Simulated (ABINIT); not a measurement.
Two runs on BaF2 (Frankdicksonite).

Symmetry: Fm-3m, No. 225, cubic system. The conventional cell has a = 6.200 Å, b = 6.200 Å, c = 6.200 Å, α = 90.00°, β = 90.00°, γ = 90.00°. Nearest to Ba lie 8 F at 2.68 Å. F has 4 Ba at 2.68 Å nearest. Farther neighbours and most contacts between anions are not listed.

```xyz
3
Lattice="0.0000 3.1001 3.1001 3.1000 0.0000 3.1000 3.1001 3.1001 0.0000" Properties=species:S:1:pos:R:3 pbc="T T T"
Ba    0.0000    0.0000    0.0000
F     1.5500    1.5500    1.5500
F     4.6501    4.6501    4.6501
```

The cell and positions come from the Crystallography Open Database and are kept as given unless a step says otherwise. Spin-orbit coupling is left out unless a run names it.

The first (ABINIT, G0W0 on LDA, norm-conserving files, 4×4×4 mesh, 46 bands, screening to 87.1 eV, Godby-Needs plasmon pole) moved the gap on the mesh from 6.43 eV to 9.77 eV.

**Question.** What gap does the second give (ABINIT, QSGW on LDA, norm-conserving files, 4×4×4 mesh, 46 bands, screening to 87.1 eV, Godby-Needs plasmon pole, carried to self-consistency)?

11.11 eV, that is +1.34 eV from the first. Updating levels and orbitals weakens the screening, and without vertex terms the gap overshoots.

In the updated screening the q = 0 part is built from Kohn-Sham bands under a rigid shift, the other q from the quasiparticle levels.

The many-body steps are scalar-relativistic: spin-orbit coupling is not in them.

Wall times in the study that this comes from, which may hold more runs than are used here (ABINIT, LDA, BaF2, 3 atoms, cutoff 36 Ha), all on 4 MPI ranks of Arm Neoverse V2, shared host:

| run | k-mesh | bands | screening cutoff | frequencies | runs | wall time |
| --- | --- | --- | --- | --- | --- | --- |
| SCF | 6×6×6 | – | – | – | 1 | 9.5 s |
| states at fixed density | 4×4×4 | 50 | – | – | 1 | 8.5 s |
| screening | 4×4×4 | 46 | 3.2 Ha | plasmon pole | 1 | 9 s |
| G0W0 self-energy | 4×4×4 | 46 | 3.2 Ha | plasmon pole | 1 | 4 s |
| QSGW self-energy, one cycle | 4×4×4 | 46 | 3.2 Ha | plasmon pole | 8 | 63 s each |
| screening, one cycle | 4×4×4 | 46 | 3.2 Ha | plasmon pole | 14 | 3.5 to 7.6 s each |

Each time is that of one step. Some steps read the files of earlier runs, which need not all be listed here.

[Paths, hosts, dates, memory and timing lines, banners, echoed tables and standing remarks are left out of the program output.]

[Logs are printed without paths, hosts, clocks, repeated set-up lines and the standing remarks that a program may print on its own settings, such as how far it seeks lower states.]

[Runs of the session that timed out or met a known fault of the program may be left out.]

[Hosts, paths, dates, database ids (printed as entryN), source tags and the programs' standing remarks are cut or masked in the printed files.]

[G0W0 gaps are taken among the corrected bands and points alone; a level outside them can change the order at an edge.]

[Where the unnamed code stands beside ABINIT at settings called matched, ABINIT's density can come from a denser mesh and the files from another edition; pairs whose starting gaps differed by over 0.03 eV were left out, so agreement reads better than it is.]
